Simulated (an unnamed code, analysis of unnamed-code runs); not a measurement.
# BaPdF4 (I4/mcm), nudged elastic band: Ba_i by the interstitialcy path (q = +2)

Wanted: path and barrier of a jump of Ba in BaPdF4 (I4/mcm) at charge +2. The case: Ba_i by the interstitialcy path, in a cell of 48 host atoms with 1 Ba put in.

Calculated with the unnamed code; plane-wave PAW DFT, PBEsol; nudged elastic band between two relaxed defect structures at fixed charge in a uniform background.

## Step 1: The structure

The cell holds 49 atoms: 9 Ba, 8 Pd and 32 F. Cell: a = 8.703 Å, b = 8.703 Å, c = 10.767 Å, α = 90.0°, β = 90.0°, γ = 90.0°. It derives from BaPdF4 (space group I4/mcm). Nearest the centre at fractional (0.046, 0.022, 0.875): Ba1 at 1.42 Å, Ba49 at 1.42 Å, F30 at 2.02 Å, F21 at 2.02 Å, F28 at 2.64 Å, F47 at 2.64 Å, Pd13 at 2.99 Å, F41 at 3.25 Å. The cell carries charge +2.

The cell's shortest repeat is 8.7 Å.

## Step 2: Relaxation of the start point, charge +2

A barrier is counted from a minimum, so both ends are relaxed first. Small random displacements break the symmetry of the ideal sites, so that the defect can distort if it gains by it. The charge of +2 is set by the electron count, and a uniform background keeps the cell neutral. A width of 0.01 eV lets levels that lie close at the Fermi energy share an electron.

A first try with fixed occupations did not converge, so this run has a small smearing.

qp2.start_smeared/input.yaml reads:

```yaml
crystal:
  lattice:
    - [6.15406129, 6.15406129, 0.0]
    - [-6.15406129, 6.15406129, 0.0]
    - [0.0, 0.0, 10.76708783]
  atoms:
    - { symbol: Ba, position: [0.0, 0.0, 0.75] }
    - { symbol: Ba, position: [0.0, 0.5, 0.25] }
    - { symbol: Ba, position: [0.5, 0.0, 0.25] }
    - { symbol: Ba, position: [0.5, 0.5, 0.75] }
    - { symbol: Ba, position: [0.0, 0.0, 0.25] }
    - { symbol: Ba, position: [0.0, 0.5, 0.75] }
    - { symbol: Ba, position: [0.5, 0.0, 0.75] }
    - { symbol: Ba, position: [0.5, 0.5, 0.25] }
    - { symbol: Pd, position: [0.25, 0.25, 0.5] }
    - { symbol: Pd, position: [0.25, 0.75, 0.0] }
    - { symbol: Pd, position: [0.75, 0.25, 0.0] }
    - { symbol: Pd, position: [0.75, 0.75, 0.5] }
    - { symbol: Pd, position: [0.25, 0.25, 0.0] }
    - { symbol: Pd, position: [0.25, 0.75, 0.5] }
    - { symbol: Pd, position: [0.75, 0.25, 0.5] }
    - { symbol: Pd, position: [0.75, 0.75, 0.0] }
    - { symbol: F, position: [0.08908029, 0.25, 0.12871657] }
    - { symbol: F, position: [0.08908029, 0.75, 0.62871657] }
    - { symbol: F, position: [0.58908029, 0.25, 0.62871657] }
    - { symbol: F, position: [0.58908029, 0.75, 0.12871657] }
    - { symbol: F, position: [0.08908029, 0.25, 0.87128343] }
    - { symbol: F, position: [0.08908029, 0.75, 0.37128343] }
    - { symbol: F, position: [0.58908029, 0.25, 0.37128343] }
    - { symbol: F, position: [0.58908029, 0.75, 0.87128343] }
    - { symbol: F, position: [0.41091971, 0.25, 0.87128343] }
    - { symbol: F, position: [0.41091971, 0.75, 0.37128343] }
    - { symbol: F, position: [0.91091971, 0.25, 0.37128343] }
    - { symbol: F, position: [0.91091971, 0.75, 0.87128343] }
    - { symbol: F, position: [0.25, 0.41091971, 0.37128343] }
    - { symbol: F, position: [0.25, 0.91091971, 0.87128343] }
    - { symbol: F, position: [0.75, 0.41091971, 0.87128343] }
    - { symbol: F, position: [0.75, 0.91091971, 0.37128343] }
    - { symbol: F, position: [0.41091971, 0.25, 0.12871657] }
    - { symbol: F, position: [0.41091971, 0.75, 0.62871657] }
    - { symbol: F, position: [0.91091971, 0.25, 0.62871657] }
    - { symbol: F, position: [0.91091971, 0.75, 0.12871657] }
    - { symbol: F, position: [0.25, 0.41091971, 0.62871657] }
    - { symbol: F, position: [0.25, 0.91091971, 0.12871657] }
    - { symbol: F, position: [0.75, 0.41091971, 0.12871657] }
    - { symbol: F, position: [0.75, 0.91091971, 0.62871657] }
    - { symbol: F, position: [0.25, 0.08908029, 0.62871657] }
    - { symbol: F, position: [0.25, 0.58908029, 0.12871657] }
    - { symbol: F, position: [0.75, 0.08908029, 0.12871657] }
    - { symbol: F, position: [0.75, 0.58908029, 0.62871657] }
    - { symbol: F, position: [0.25, 0.08908029, 0.37128343] }
    - { symbol: F, position: [0.25, 0.58908029, 0.87128343] }
    - { symbol: F, position: [0.75, 0.08908029, 0.87128343] }
    - { symbol: F, position: [0.75, 0.58908029, 0.37128343] }
    - { symbol: Ba, position: [0.09124, 0.043228, 1.0] }
total_charge: 2
basis:
  ecutwfc: 420
  xc_grid: 2
hamiltonian:
  xc: pbesol
kpoints:
  mp_grid: { grid: [1, 1, 1] }
scf:
  occupations: { method: fermi_dirac, width: 0.01 }
  max_iter: 60
output:
  forces: true
relax:
  f_tol: 0.015
  max_steps: 70
  random_displacement: { amplitude: 0.03, seed: 5714 }
```

On the command line:

```
> dft run input.yaml --threads 4 --pin off --max-ram 7536MiB --backend cpu --events-out ev --progress --plain --runs-dir out
```

Numbers of over 12 decimals in the logs are rounded to 6 here.

The log of the run:

```text
[... repeated set-up lines and file paths are left out, and long positions are rounded to six places ...]
The last accepted step is kept in <dir> (removed where the run ends without a failure and the disk answers)
Engine: dft, aarch64-unknown-linux-gnu
Pseudopotentials: kind: paw
Pseudopotential: Ba, paw, valence charge 10, recommended cutoff 420 eV (normal), Ba.paw
Pseudopotential: Pd, paw, valence charge 18, recommended cutoff 420 eV (normal), Pd.paw
Pseudopotential: F, paw, valence charge 7, recommended cutoff 420 eV (normal), F.paw
Functional definition: PBEsol
  exchange = pbesol_x
  correlation = pbesol_c
Crystal: 49 atoms, lattice volume = 815.552 Å³
Basis set: ecut = 420 eV, 15979 PW (Γ), exchange–correlation on 120×120×144 points (8 copies of the dense FFT grid, shifted against one another)
Bands: 277, of which v1, the nominal top of the filled ones, is band 228 counted from 1 (227 counted from 0)
Symmetry: 1 space group operations
k-points: 1
Non-local potential: Ba, projectors of the file, l = 0: 3, l = 1: 2, l = 2: 2, l = 3: 2
Non-local potential: Pd, projectors of the file, l = 0: 2, l = 1: 2, l = 2: 2, l = 3: 1
Non-local potential: F, projectors of the file, l = 0: 2, l = 1: 2, l = 2: 1
PAW form: soft (Blöchl's): semilocal exchange-correlation on the pseudo side does not see the compensation charge
PAW frozen core: Ba, regenerated for the run's functional, and the local potential with it (the file was generated under x = pbe(κ = 0.804, μ = 0.219515), c = pbe(β = 0.066725))
PAW frozen core: Pd, regenerated for the run's functional, and the local potential with it (the file was generated under x = pbe(κ = 0.804, μ = 0.219515), c = pbe(β = 0.066725))
PAW frozen core: F, regenerated for the run's functional, and the local potential with it (the file was generated under x = pbe(κ = 0.804, μ = 0.219515), c = pbe(β = 0.066725))
PAW one-centre angular grid: Ba, 194 points (default); XC on 64 Gauss nodes
PAW one-centre angular grid: Pd, 590 points (default); XC on 64 Gauss nodes
PAW one-centre angular grid: F, 110 points (default); XC on 64 Gauss nodes
Initial density: superposition of atomic densities (neutral atoms scaled as one to the charged cell's electrons: chi_scale 0, normalization atom), corrected by the library's trained network
Initial wavefunctions: pseudopotential atomic-orbital guess
Functional: x = pbesol(κ = 0.804, μ = 0.123457), c = pbesol(β = 0.046)
SCF iter   1: F=—  HF=-133676.370006 eV  |F-HF|=—  |Δ(HF+E_count)|=         —  Δρ=1.47e-2  dr2=2.06e0  ethr=1.77e-3  ⟨swp⟩=5.0  Hψ=1179  notcnv=0  defer=36
preconditioner: auto → Resta (q_TF=auto, 2.476 Å⁻¹)  ε∞=4.3  [insulator: Δε(μ)=0.579 eV  Ē_g=14.222 eV  σ=0.010 eV  W_gap=1.00  n_scr=220 (ndim 8)  ℏωp=25.7 eV  f_vac=0.118  D(μ)=0.00/eV (n_scr^D=0)  ε∞_Penn≈4.3]
SCF iter   2: F=—  HF=-133677.073306 eV  |F-HF|=—  |Δ(HF+E_count)|=   7.03e-1  Δρ=4.21e-2  dr2=2.64e1  ethr=4.52e-4  ⟨swp⟩=2.0  Hψ=428  notcnv=0  defer=41  recentre
SCF iter   3: F=—  HF=-133676.272132 eV  |F-HF|=—  |Δ(HF+E_count)|=   8.01e-1  Δρ=1.23e-2  dr2=1.63e0  ethr=4.52e-4  ⟨swp⟩=2.0  Hψ=359  notcnv=0  defer=41
SCF iter   4: F=—  HF=-133676.124184 eV  |F-HF|=—  |Δ(HF+E_count)|=   1.48e-1  Δρ=9.15e-3  dr2=1.04e0  ethr=3.57e-4  ⟨swp⟩=2.0  Hψ=327  notcnv=0  defer=41
SCF iter   5: F=—  HF=-133676.084351 eV  |F-HF|=—  |Δ(HF+E_count)|=   3.98e-2  Δρ=3.71e-2  dr2=1.97e1  ethr=2.29e-4  ⟨swp⟩=2.0  Hψ=467  notcnv=0  defer=41  recentre
SCF iter   6: F=—  HF=-133676.016326 eV  |F-HF|=—  |Δ(HF+E_count)|=   6.80e-2  Δρ=5.05e-3  dr2=4.01e-1  ethr=2.29e-4  ⟨swp⟩=2.0  Hψ=323  notcnv=0  defer=41
SCF iter   7: F=—  HF=-133676.231593 eV  |F-HF|=—  |Δ(HF+E_count)|=   2.15e-1  Δρ=3.64e-2  dr2=1.94e1  ethr=8.79e-5  ⟨swp⟩=2.0  Hψ=471  notcnv=0  defer=41  recentre
SCF iter   8: F=—  HF=-133676.098852 eV  |F-HF|=—  |Δ(HF+E_count)|=   1.33e-1  Δρ=3.59e-2  dr2=1.88e1  ethr=8.79e-5  ⟨swp⟩=1.0  Hψ=319  notcnv=0  defer=41
SCF iter   9: F=—  HF=-133676.018624 eV  |F-HF|=—  |Δ(HF+E_count)|=   8.02e-2  Δρ=5.88e-3  dr2=5.42e-1  ethr=8.79e-5  ⟨swp⟩=1.0  Hψ=236  notcnv=0  defer=41
SCF iter  10: F=—  HF=-133676.009031 eV  |F-HF|=—  |Δ(HF+E_count)|=   9.59e-3  Δρ=4.20e-3  dr2=2.81e-1  ethr=8.79e-5  ⟨swp⟩=1.0  Hψ=236  notcnv=0  defer=41
SCF iter  11: F=—  HF=-133676.037972 eV  |F-HF|=—  |Δ(HF+E_count)|=   2.89e-2  Δρ=2.81e-2  dr2=1.18e1  ethr=6.17e-5  ⟨swp⟩=1.0  Hψ=236  notcnv=0  defer=41  recentre
SCF iter  12: F=—  HF=-133676.005760 eV  |F-HF|=—  |Δ(HF+E_count)|=   3.22e-2  Δρ=2.96e-3  dr2=1.17e-1  ethr=6.17e-5  ⟨swp⟩=1.0  Hψ=319  notcnv=0  defer=41
SCF iter  13: F=—  HF=-133676.005230 eV  |F-HF|=—  |Δ(HF+E_count)|=   5.30e-4  Δρ=1.69e-3  dr2=3.85e-2  ethr=2.56e-5  ⟨swp⟩=1.0  Hψ=236  notcnv=0  defer=41
SCF iter  14: F=—  HF=-133676.004585 eV  |F-HF|=—  |Δ(HF+E_count)|=   6.45e-4  Δρ=1.06e-3  dr2=1.71e-2  ethr=8.45e-6  ⟨swp⟩=2.0  Hψ=244  notcnv=0  defer=41
SCF iter  15: F=—  HF=-133676.004618 eV  |F-HF|=—  |Δ(HF+E_count)|=   3.36e-5  Δρ=1.74e-3  dr2=4.63e-2  ethr=3.75e-6  ⟨swp⟩=1.0  Hψ=236  notcnv=0  defer=41  recentre
SCF iter  16: F=—  HF=-133676.004644 eV  |F-HF|=—  |Δ(HF+E_count)|=   2.54e-5  Δρ=2.00e-3  dr2=6.09e-2  ethr=3.75e-6  ⟨swp⟩=1.0  Hψ=236  notcnv=0  defer=41
SCF iter  17: F=—  HF=-133676.004317 eV  |F-HF|=—  |Δ(HF+E_count)|=   3.27e-4  Δρ=1.42e-3  dr2=2.98e-2  ethr=3.75e-6  ⟨swp⟩=1.0  Hψ=236  notcnv=0  defer=41
SCF iter  18: F=—  HF=-133676.004161 eV  |F-HF|=—  |Δ(HF+E_count)|=   1.56e-4  Δρ=8.57e-4  dr2=1.12e-2  ethr=3.75e-6  ⟨swp⟩=1.0  Hψ=236  notcnv=0  defer=41
SCF iter  19: F=—  HF=-133676.004090 eV  |F-HF|=—  |Δ(HF+E_count)|=   7.05e-5  Δρ=4.65e-4  dr2=3.36e-3  ethr=2.46e-6  ⟨swp⟩=1.0  Hψ=236  notcnv=0  defer=41
SCF iter  20: F=—  HF=-133676.003958 eV  |F-HF|=—  |Δ(HF+E_count)|=   1.32e-4  Δρ=1.06e-4  dr2=1.69e-4  ethr=7.38e-7  ⟨swp⟩=2.0  Hψ=256  notcnv=0  defer=41
SCF iter  21: F=—  HF=-133676.003950 eV  |F-HF|=—  |Δ(HF+E_count)|=   8.57e-6  Δρ=6.13e-5  dr2=6.00e-5  ethr=3.72e-8  ⟨swp⟩=2.0  Hψ=248  notcnv=0  defer=41
SCF iter  22: F=—  HF=-133676.003949 eV  |F-HF|=—  |Δ(HF+E_count)|=   1.16e-6  Δρ=1.15e-4  dr2=2.00e-4  ethr=1.32e-8  ⟨swp⟩=2.0  Hψ=463  notcnv=0  defer=41  recentre
SCF iter  23: F=—  HF=-133676.003947 eV  |F-HF|=—  |Δ(HF+E_count)|=   1.75e-6  Δρ=2.56e-5  dr2=7.71e-6  ethr=1.32e-8  ⟨swp⟩=1.0  Hψ=236  notcnv=0  defer=41
SCF iter  24: F=—  HF=-133676.003947 eV  |F-HF|=—  |Δ(HF+E_count)|=   9.68e-8  Δρ=2.12e-5  dr2=5.95e-6  ethr=1.23e-9  ⟨swp⟩=4.0  Hψ=745  notcnv=0
SCF iter  25: F=-133676.003942 eV  HF=-133676.003947 eV  |F-HF|=5.06e-6  |Δ(HF+E_count)|=   1.73e-7  Δρ=2.13e-5  dr2=5.52e-6  ethr=1.23e-9  ⟨swp⟩=3.0  Hψ=615  notcnv=0
SCF 1 converged in 25 iterations: F = -133676.003942 eV  dr2 = 5.52e-6
  greatest PAW one-centre occupation: 0.999 electrons in one spin orbital (limit 2), on the Pd atom at site 12 (counted from 0), in its partial waves of l = 0
relax step   1: F+E_penalty+E_count = -133676.00394161 eV  Δ(F+E_penalty+E_count) = +0.000e0 eV  max|allowed force component| = 8.208e0 eV/Å  Δτ_max = 0.0000 Å  (25 SCF iters, dr2 threshold 5.63e-6 eV, accepted)
[... the SCF cycles and remarks between the steps are left out from here to the last step ...]
relax step   2: F+E_penalty+E_count = -133679.51237945 eV  Δ(F+E_penalty+E_count) = -3.508e0 eV  max|allowed force component| = 4.108e0 eV/Å  Δτ_max = 0.1950 Å  (11 SCF iters, dr2 threshold 1.00e-4 eV, accepted)
relax step   3: F+E_penalty+E_count = -133681.09190937 eV  Δ(F+E_penalty+E_count) = -1.580e0 eV  max|allowed force component| = 2.160e0 eV/Å  Δτ_max = 0.1948 Å  (7 SCF iters, dr2 threshold 1.00e-4 eV, accepted)
relax step   4: F+E_penalty+E_count = -133681.83745950 eV  Δ(F+E_penalty+E_count) = -7.456e-1 eV  max|allowed force component| = 1.130e0 eV/Å  Δτ_max = 0.1949 Å  (7 SCF iters, dr2 threshold 1.00e-4 eV, accepted)
relax step   5: F+E_penalty+E_count = -133682.32922701 eV  Δ(F+E_penalty+E_count) = -4.918e-1 eV  max|allowed force component| = 5.155e-1 eV/Å  Δτ_max = 0.2000 Å  (7 SCF iters, dr2 threshold 1.00e-4 eV, accepted)
relax step   6: F+E_penalty+E_count = -133682.44898446 eV  Δ(F+E_penalty+E_count) = -1.198e-1 eV  max|allowed force component| = 4.678e-2 eV/Å  Δτ_max = 0.1431 Å  (7 SCF iters, dr2 threshold 5.53e-5 eV, accepted)
relax step   7: F+E_penalty+E_count = -133682.44899266 eV  Δ(F+E_penalty+E_count) = -8.204e-6 eV  max|allowed force component| = 4.799e-2 eV/Å  Δτ_max = 0.0000 Å  (5 SCF iters, accepted)
relax step   8: F+E_penalty+E_count = -133682.44937999 eV  Δ(F+E_penalty+E_count) = -3.873e-4 eV  max|allowed force component| = 2.694e-2 eV/Å  Δτ_max = 0.0200 Å  (8 SCF iters, accepted)
relax step   9: F+E_penalty+E_count = -133682.45057014 eV  Δ(F+E_penalty+E_count) = -1.190e-3 eV  max|allowed force component| = 3.076e-3 eV/Å  Δτ_max = 0.0092 Å  (7 SCF iters, dr2 threshold 2.29e-7 eV, accepted)
iter 1 solved again at ethr=8.69e-12 eV; its pass at ethr=3.10e-3 eV (dr2=3.96e-8 eV) is discarded
SCF iter   1: F=—  HF=-133682.450528 eV  |F-HF|=—  |Δ(HF+E_count)|=         —  Δρ=2.98e-6  dr2=4.08e-8  ethr=8.69e-12  ⟨swp⟩=2.0  Hψ=689  notcnv=0  defer=41
SCF iter   2: F=-133682.450570 eV  HF=-133682.450570 eV  |F-HF|=1.59e-8  |Δ(HF+E_count)|=   4.18e-5  Δρ=1.53e-6  dr2=1.62e-8  ethr=8.69e-12  ⟨swp⟩=5.0  Hψ=1059  notcnv=0
SCF 10 converged in 2 iterations: F = -133682.450570 eV  dr2 = 1.62e-8
relax step  10: F+E_penalty+E_count = -133682.45057015 eV  Δ(F+E_penalty+E_count) = -6.141e-9 eV  max|allowed force component| = 3.073e-3 eV/Å  Δτ_max = 0.0000 Å  (2 SCF iters, accepted)
SCF converged after 2 iterations
Free energy (F): -133682.450570 eV
Harris-Foulkes:  -133682.450570 eV  (|F-HF|=1.59e-8)
Internal energy: -133682.450570 eV  (E = F + TS)
E sigma→0 (E₀):  -133682.450570 eV
Fermi energy:    7.253703 eV
--- Per-component energies (eV) ---
  E_band       = -4040.607425
  E_kinetic    = 12176.080932
  E_local      = -47886.422781  (includes V_loc(G=0)·N_el)
  E_nonlocal   = 4652.544991
  E_hartree    = 19097.406498
  E_xc         = -5332.603543
  E_vxc        = -6118.760874  (∫ρ·V_xc dr)
  E_paw        = -81930.402289  (= ΣΔE_a)
  E_vpaw       = -5058.929792  (= ΣTr[D̂ρ^β])
  E_aug_tail   = 0.067220  (compensation charges beyond the density's cutoff)
  E_ewald      = -34464.262852
  E_core_change = 5.141255  (= ΣΔE_core)
  E_smearing   = -0.000000  (= −TS)
  E_closure    = -0.000000  (closes the sum)
  E_deformation_potential = 29.554093  (in the stress; not in F)
  Σ components = -133682.450570   (vs F -133682.450570, Δ=0.00e0)
--- Forces (eV/Å), atoms counted from 1 ---
  atom   1  Ba    -0.00001112     0.00037399    -0.00228966
  atom   2  Ba     0.00011305    -0.00061142    -0.00007808
  [... 7 atoms left out ...]
  atom  10  Pd    -0.00034873    -0.00252448    -0.00003838
  [... 2 atoms left out ...]
  atom  13  Pd     0.00260720    -0.00044226    -0.00005137
  [... 7 atoms left out ...]
  atom  21  F     -0.00080906    -0.00213932    -0.00006911
  [... 6 atoms left out ...]
  atom  28  F      0.00043027     0.00186809     0.00065983
  [... 1 atom left out ...]
  atom  30  F     -0.00151679     0.00058013     0.00062746
  [... 7 atoms left out ...]
  atom  38  F     -0.00189429     0.00079539    -0.00009329
  [... 2 atoms left out ...]
  atom  41  F     -0.00029144    -0.00142420     0.00062452
  [... 5 atoms left out ...]
  atom  47  F      0.00186280    -0.00042974     0.00015554
  [... 1 atom left out ...]
  atom  49  Ba    -0.00039182    -0.00030757    -0.00026493
  max |Σ_I F_I| component: 1.68e-5 eV/Å
--- Relaxed structure (10 steps of the walk, 10 accepted, 0 SCFs on fresh bases) ---
  F+E_penalty+E_count = -133682.45057015 eV   max|allowed force component| = 3.073e-3 eV/Å
  atoms:
    - { symbol: Ba, position: [0.001867, 0.000898, 0.689985] }
    - { symbol: Ba, position: [0.001877, 0.500875, 0.245125] }
    [... 7 atoms left out ...]
    - { symbol: Pd, position: [0.252192, 0.740509, -0.000120] }
    [... 2 atoms left out ...]
    - { symbol: Pd, position: [0.262088, 0.251079, -9.062279367131067e-5] }
    [... 7 atoms left out ...]
    - { symbol: F, position: [0.100421, 0.234189, 0.868446] }
    [... 6 atoms left out ...]
    - { symbol: F, position: [0.903263, 0.767409, 0.868433] }
    [... 1 atom left out ...]
    - { symbol: F, position: [0.235222, 0.902178, 0.868417] }
    [... 7 atoms left out ...]
    - { symbol: F, position: [0.235236, 0.902153, 0.131356] }
    [... 2 atoms left out ...]
    - { symbol: F, position: [0.265303, 0.094377, 0.626883] }
    [... 5 atoms left out ...]
    - { symbol: F, position: [0.768475, 0.099343, 0.868430] }
    [... 1 atom left out ...]
    - { symbol: Ba, position: [0.001861, 0.000758, 0.999910] }
```

It took 56 s on 4 threads of Arm Neoverse V2, shared host; peak memory 0.99 GiB.

The steps of the relaxation:

```csv
step,energy less that of the first step (eV),largest force component (eV/Å)
1,0.0000,8.2083
2,-3.5084,4.1083
3,-5.0880,2.1599
4,-5.8335,1.1298
5,-6.3253,0.5155
6,-6.4450,0.0468
7,-6.4451,0.0480
8,-6.4454,0.0269
9,-6.4466,0.0031
10,-6.4466,0.0031
```

The atoms that moved most (Å, from the sites as typed, ahead of the random displacement):

```csv
atom,dx,dy,dz,length
Ba49,-0.289,-0.811,0.000,0.861
Ba5,0.005,0.018,0.645,0.646
Ba1,0.005,0.018,-0.645,0.645
F47,0.050,0.177,-0.030,0.187
F43,0.050,0.177,0.030,0.187
F17,0.167,-0.027,0.030,0.171
F21,0.166,-0.027,-0.029,0.171
F36,-0.155,0.060,0.030,0.169
```

Neighbours of Ba49 at the end:

```csv
atom,distance (Å)
F36,2.620
F28,2.620
F38,2.620
F30,2.620
F17,2.620
F47,2.620
F43,2.620
F21,2.620
```

Read from the output:

| Quantity | Value |
| --- | --- |
| free energy | -133682.4506 eV |
| largest move from the ideal geometry of this structure, a common shift of the far atoms taken out | 0.8613 Å |

The relaxation gained 6.447 eV and ended with a largest force component of 0.0031 eV/Å.

[end of part 1 of 4]

[Logs are printed without paths, hosts, clocks, repeated set-up lines and the standing remarks that a program may print on its own settings, such as how far it seeks lower states.]

[Hosts, paths, dates, database ids (printed as entryN), source tags and the programs' standing remarks are cut or masked in the printed files.]
